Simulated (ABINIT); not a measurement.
An input for ABINIT 10.8.3 (SnS2 (P-3m1)):

```
acell 3*1.0 Angstrom
rprim 
  3.645599877581 0.000000028408 0.000000000000
  -1.822799963392 3.157182091815 0.000000000000
  0.000000000000 0.000000000000 5.893400000000
ntypat 2
znucl 50 16
natom 3
typat 1 2 2
xred 
  0.000000000000 -0.000000000000 0.000000000000
  0.333333333333 0.666666666667 0.252241545386
  0.666666666667 0.333333333333 0.747758454614
pp_dirpath "pseudos"
pseudos "Sn.upf, S.upf"
ecut 38
ngkpt 3 3 2
nshiftk 1
shiftk 0 0 0
kptopt 1
chksymbreak 0
istwfk *1
occopt 1
irdwfk 1
optdriver 4
nband 107
gwcalctyp 0
ecutsigx 38
symsigma 1
nkptgw 2
kptgw 
  0.0000000000 0.0000000000 0.0000000000
  0.3333333333 0.0000000000 0.5000000000
bdgw 
  15 19
  16 19
ecuteps 5
irdscr 1
ppmodel 1
fftgw 31
indata_prefix "in"
outdata_prefix "out"
tmpdata_prefix "tmp"
```

```sh
OMP_NUM_THREADS=1 mpirun -n 4 abinit run.abi > log
```

Q: Estimate wall time and host memory on 4 MPI ranks of Intel Xeon Platinum 8259CL at 2.50GHz (Skylake/Cascade Lake), shared host.

It took 18 s; on shared hardware allow 8.8 s to 35 s. Peak host memory was 1.4 GiB.

[Paths, hosts, dates, memory and timing lines, banners, echoed tables and standing remarks are left out of the program output.]

[Logs are printed without paths, hosts, clocks, repeated set-up lines and the standing remarks that a program may print on its own settings, such as how far it seeks lower states.]

[Runs of the session that timed out or met a known fault of the program may be left out.]

[Hosts, paths, dates, database ids (printed as entryN), source tags and the programs' standing remarks are cut or masked in the printed files.]

[G0W0 gaps are taken among the corrected bands and points alone; a level outside them can change the order at an edge.]

[Where the unnamed code stands beside ABINIT at settings called matched, ABINIT's density can come from a denser mesh and the files from another edition; pairs whose starting gaps differed by over 0.03 eV were left out, so agreement reads better than it is.]
